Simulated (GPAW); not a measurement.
# Dielectric function and optical constants of PbI2

Aim: the dielectric function of PbI2, and the optical constants that follow from it.

Program: GPAW 26.7.0. Level of theory: DFT, PBE, plane-wave PAW (GPAW data sets), scalar-relativistic, RPA, optical limit. Results are calculated unless marked as measured.

## (1) The starting structure

Symmetry: P-3m1, No. 164, trigonal system. Conventional cell: a = 4.555 Å, b = 4.555 Å, c = 6.977 Å, α = 90.00°, β = 90.00°, γ = 120.00°. Nearest to Pb lie 6 I at 3.21 Å. I has 3 Pb at 3.21 Å nearest. Farther neighbours and most contacts between anions are not listed.

Coordinates:

```xyz
3
Lattice="4.5550 0.0000 0.0000 -2.2775 3.9447 0.0000 0.0000 0.0000 6.9770" Properties=species:S:1:pos:R:3 pbc="T T T"
Pb    0.0000    0.0000    0.0000
I     2.2775    1.3149    5.1281
I     0.0000    2.6298    1.8489
```

## (2) Dielectric function, RPA

Local fields let the induced charge screen the field inside the cell, which as a rule lowers ε, most along directions where the density is uneven.

Input file df.py:

```python
from gpaw.response.df import DielectricFunction

df = DielectricFunction('full.gpw', frequencies={'type': 'nonlinear', 'domega0': 0.03, 'omega2': 8},
                        ecut=50,
                        eta=0.15,
                        nbands=103,
                        txt='df.txt')
for direction in ['x', 'z']:
    df.get_dielectric_function(xc='RPA', direction=direction, filename=f'df_{direction}.csv')
```

The run is started by

```sh
$ OMP_NUM_THREADS=1 python df.py
```

Numbers of over 12 decimals in the logs are rounded to 6 here.

What it wrote:

```text
Using integrator: PointIntegrator
NonLinearFrequencyDescriptor(from 0.000 to 59.990 eV, 488 points)
Nonperiodic BCs:  [False False False]
Using integrator: PointIntegrator
NonLinearFrequencyDescriptor(from 0.000 to 59.990 eV, 488 points)
Nonperiodic BCs:  [False False False]

Calculating chi0 body with:
    Ground state adapter containing:
    Number of spins: 1
    Number of kpoints: 405
    Number of irreducible kpoints: 50
    Number of completely occupied states: 14
    Number of partially occupied states: 14

    Linear response parametrization:
    q_c: [0.0, 0.0, 0.0]
    Number of frequency points: 488
    Planewave cutoff: 50.0
    Number of bands: 103
    Number of planewaves: 99
    Broadening (eta): 0.15

Integrating chi0 body.

Symmetries of q_c:
    Direct symmetries (Uq -> q): 12
    Indirect symmetries (TUq -> q): 0
In total 12 allowed symmetries.

50 groups of equivalent kpoints. 87.654321% reduction.

Integral kind: spectral function

Calculating chi0 optical extensions with:
    Ground state adapter containing:
    Number of spins: 1
    Number of kpoints: 405
    Number of irreducible kpoints: 50
    Number of completely occupied states: 14
    Number of partially occupied states: 14

    Linear response parametrization:
    Number of frequency points: 488
    Planewave cutoff: 50.0
    Number of bands: 103
    Number of planewaves: 99
    Broadening (eta): 0.15
Integrating chi0 head and wings.

Symmetries of q_c:
    Direct symmetries (Uq -> q): 12
    Indirect symmetries (TUq -> q): 0
In total 12 allowed symmetries.

50 groups of equivalent kpoints. 87.654321% reduction.

Integral kind: spectral function wings
```

The job ended after 59 s (1 thread of Arm Neoverse V1, shared host; peak memory 0.49 GiB).

This step gave:

```
electronic dielectric constant ε∞, mean over x, y and z (by symmetry where fewer were run) : 5.713
main peak of Im epsilon, first axis                                                        : 4.226 eV
```

Some rows of df_x.csv (energy; Re and Im without local fields; Re and Im with them):

```text
0.000000, 7.265173, 0.000000, 6.262679, 0.000000
0.429336, 7.327944, 0.044708, 6.314257, 0.036723
0.878195, 7.538923, 0.099494, 6.487436, 0.081589
1.347938, 7.963540, 0.179852, 6.835140, 0.147006
1.840057, 8.757518, 0.327660, 7.482437, 0.266305
2.356191, 10.383450, 0.739079, 8.798181, 0.596325
2.898142, 13.917162, 2.975454, 11.572416, 2.351141
3.467895, 12.983443, 13.663957, 11.406576, 10.353663
4.067647, 3.522393, 16.511611, 4.579871, 13.590041
4.699832, -4.343281, 9.070622, -3.110599, 9.188949
5.367152, -3.043768, 4.197218, -3.083485, 4.576660
6.072622, -0.676686, 2.166100, -1.426440, 2.011253
6.819608, 0.832592, 2.106640, 0.040972, 1.446378
7.611886, 1.029095, 4.994038, 1.145657, 2.801269
8.453705, -0.222827, 3.040820, 0.142255, 2.091118
9.349861, -0.351250, 2.549935, 0.121477, 1.839576
10.305790, -0.411497, 2.396288, 0.158264, 1.619841
11.327680, -0.948716, 1.864022, 0.192596, 1.501279
12.422601, -0.722097, 0.987048, -0.356788, 1.227685
13.598673, -0.207504, 0.644654, 0.001359, 0.624607
```

Values under the direct gap are tails of Lorentzian lines. The Im ε by photon energy; read off at these points:

```tsv
photon energy (eV)	E ∥ x	E ∥ z
0.00	0	0
0.50	0.0432	0.0201
1.00	0.0961	0.0440
1.50	0.176	0.0789
2.00	0.330	0.155
2.50	0.842	0.396
3.00	3.35	0.891
3.50	10.8	2.63
4.00	13.3	4.60
4.24	13.8	5.36
4.50	11.2	5.19
4.93	6.42	5.60
5.00	5.97	5.44
5.50	3.71	4.50
6.00	2.21	4.38
6.50	1.74	6.81
7.00	1.37	3.45
7.50	2.46	2.29
7.79	3.01	3.21
8.00	2.79	3.66
8.50	2.10	2.96
9.00	2.00	2.96
9.50	1.81	2.45
10.00	1.62	2.04
10.50	1.56	1.96
11.00	1.52	1.79
11.50	1.48	1.46
12.00	1.78	1.50
12.50	1.16	1.50
13.00	0.861	0.945
13.50	0.648	0.697
```

Table of Re ε by photon energy:

```tsv
photon energy (eV)	E ∥ x	E ∥ z
0.0	6.26	4.61
0.5	6.33	4.65
1.0	6.56	4.75
1.5	7.00	4.95
2.0	7.79	5.30
2.5	9.39	5.87
3.0	12.3	6.68
3.5	10.9	7.28
4.0	5.66	6.52
4.5	-2.21	4.15
5.0	-2.87	2.93
5.5	-2.79	2.66
6.0	-1.64	3.18
6.5	-0.300	1.21
7.0	0.475	-1.21
7.5	1.38	1.02
8.0	0.107	0.889
8.5	0.157	0.250
9.0	0.00987	-0.313
9.5	0.0588	-0.142
10.0	0.244	-0.116
10.5	0.201	-0.125
11.0	0.257	-0.180
11.5	0.283	-0.160
12.0	-0.122	0.132
12.5	-0.338	-0.542
13.0	-0.187	-0.409
13.5	-0.0416	-0.200
```

Table of refractive index n and extinction k by photon energy:

```tsv
photon energy (eV)	n, E ∥ x	k, E ∥ x	n, E ∥ z	k, E ∥ z
0	2.50	0	2.15	0
1	2.56	0.0188	2.18	0.0101
2	2.79	0.0591	2.30	0.0336
3	3.54	0.473	2.59	0.172
4	3.17	2.09	2.69	0.854
5	1.37	2.18	2.13	1.27
6	0.745	1.48	2.07	1.06
7	0.981	0.698	1.11	1.56
8	1.20	1.16	1.53	1.20
9	1.00	0.997	1.15	1.28
10	0.970	0.835	0.982	1.04
11	0.949	0.802	0.900	0.995
12	0.911	0.976	0.905	0.829
13	0.589	0.731	0.557	0.848
```

The reflectivity at normal incidence has structure finer than the step of the table below, so its rows give means over 0.5 eV, whole bins alone (the curve runs from 0 to 14.0 eV). Peaks (eV: height): E ∥ x 4.79: 50.3, 8.15: 22.9, 12.75: 25.4; E ∥ z 4.33: 25.9, 6.87: 38.1, 9.02: 26.7, 12.75: 30.6.

Table of reflectivity at normal incidence by photon energy; means over each step:

```tsv
photon energy (eV)	E ∥ x (%)	E ∥ z (%)
0.5	18.6	13.4
1.0	19.2	13.8
1.5	20.4	14.4
2.0	22.4	15.6
2.5	26.0	17.3
3.0	32.0	19.8
3.5	37.9	22.9
4.0	41.8	24.9
4.5	48.2	24.6
5.0	47.6	24.3
5.5	48.0	21.8
6.0	41.6	21.8
6.5	25.4	31.3
7.0	12.3	33.5
7.5	13.8	16.5
8.0	21.8	21.5
8.5	19.2	22.2
9.0	19.2	24.7
9.5	18.0	23.2
10.0	15.6	22.0
10.5	15.6	21.8
11.0	14.7	22.1
11.5	14.6	20.9
12.0	20.7	17.3
12.5	25.2	27.4
13.0	23.4	29.3
13.5	19.7	25.3
```

Values under the direct gap are tails of Lorentzian lines. Table of loss function −Im 1/ε at q → 0 by energy loss; read off at these points:

```tsv
energy loss (eV)	E ∥ x	E ∥ z
0.00	0	0
0.50	0.00108	9.3e-4
1.00	0.00223	0.00195
1.50	0.00359	0.00322
2.00	0.00542	0.00550
2.50	0.00947	0.0114
3.00	0.0205	0.0196
3.50	0.0459	0.0439
4.00	0.0638	0.0722
4.50	0.0860	0.118
5.00	0.136	0.143
5.50	0.172	0.165
6.00	0.292	0.149
6.50	0.560	0.142
6.87	0.700	0.192
7.00	0.652	0.259
7.50	0.309	0.364
8.00	0.357	0.257
8.50	0.473	0.336
9.00	0.501	0.334
9.50	0.551	0.406
10.00	0.603	0.488
10.50	0.631	0.507
11.00	0.639	0.553
11.50	0.653	0.677
12.00	0.559	0.662
12.50	0.794	0.588
13.00	1.11	0.892
13.50	1.54	1.33
```

From ε follow the optical constants at some laser and lamp lines:

```tsv
wavelength (nm)	n x	k x	R (%) x	1/α x	n z	k z	R (%) z	1/α z
1550	2.54	0.014	18.9	8.6 µm	2.17	0.008	13.6	16 µm
633	2.78	0.056	22.1	897 nm	2.29	0.031	15.4	1.6 µm
532	2.95	0.096	24.4	441 nm	2.37	0.063	16.6	673 nm
405	3.60	0.570	33.0	57 nm	2.63	0.204	20.4	158 nm
365	3.69	1.240	37.3	23 nm	2.72	0.407	22.2	71 nm
248	1.37	2.179	47.1	9.1 nm	2.14	1.275	25.4	15 nm
193	0.81	1.031	25.4	15 nm	2.15	1.575	30.7	9.7 nm
```

Below the direct gap, k and the depth come from the tails of the Lorentzian lines, not from transitions.

At 1064 nm the birefringence n(z) − n(x) is -0.392: the crystal is uniaxial negative at this level.

## (3) Summary of results

```json
{"electronic dielectric constant ε∞, mean over x, y and z (by symmetry where fewer were run) (RPA)": "5.71", "main peak of Im epsilon, first axis": "4.23 eV"}
```

At this level (PBE, RPA) PbI2 has a mean ε∞ = 5.71 and n = 2.54 at 1550 nm (E ∥ x), and Im ε peaks at 4.2 eV (E ∥ x). Local fields change the static value along x from 7.27 to 6.26 (-14 %). Distinct maxima of Im ε, read by a parabola through the highest points, lie at 4.23 eV (14) and 7.82 eV (3.0) for E ∥ x. The static values by axis are 6.26 (x), 4.61 (z). At 1064 nm the birefringence n(z) − n(x) is -0.392: the crystal is uniaxial negative at this level. Excitons and phonon-assisted transitions are missing; PBE gaps are as a rule too small, which pulls the onset down and ε∞ up, while the missing spin-orbit coupling works the other way with such heavy atoms. Spin-orbit coupling is left out although heavy atoms are present. The sum runs over mesh points, so small or evenly spaced maxima can still be ripples of the mesh.

[Machine, clock and banner lines and Python warnings are left out of the logs.]

[Logs are printed without paths, hosts, clocks, repeated set-up lines and the standing remarks that a program may print on its own settings, such as how far it seeks lower states.]

[Hosts, paths, dates, database ids (printed as entryN), source tags and the programs' standing remarks are cut or masked in the printed files.]
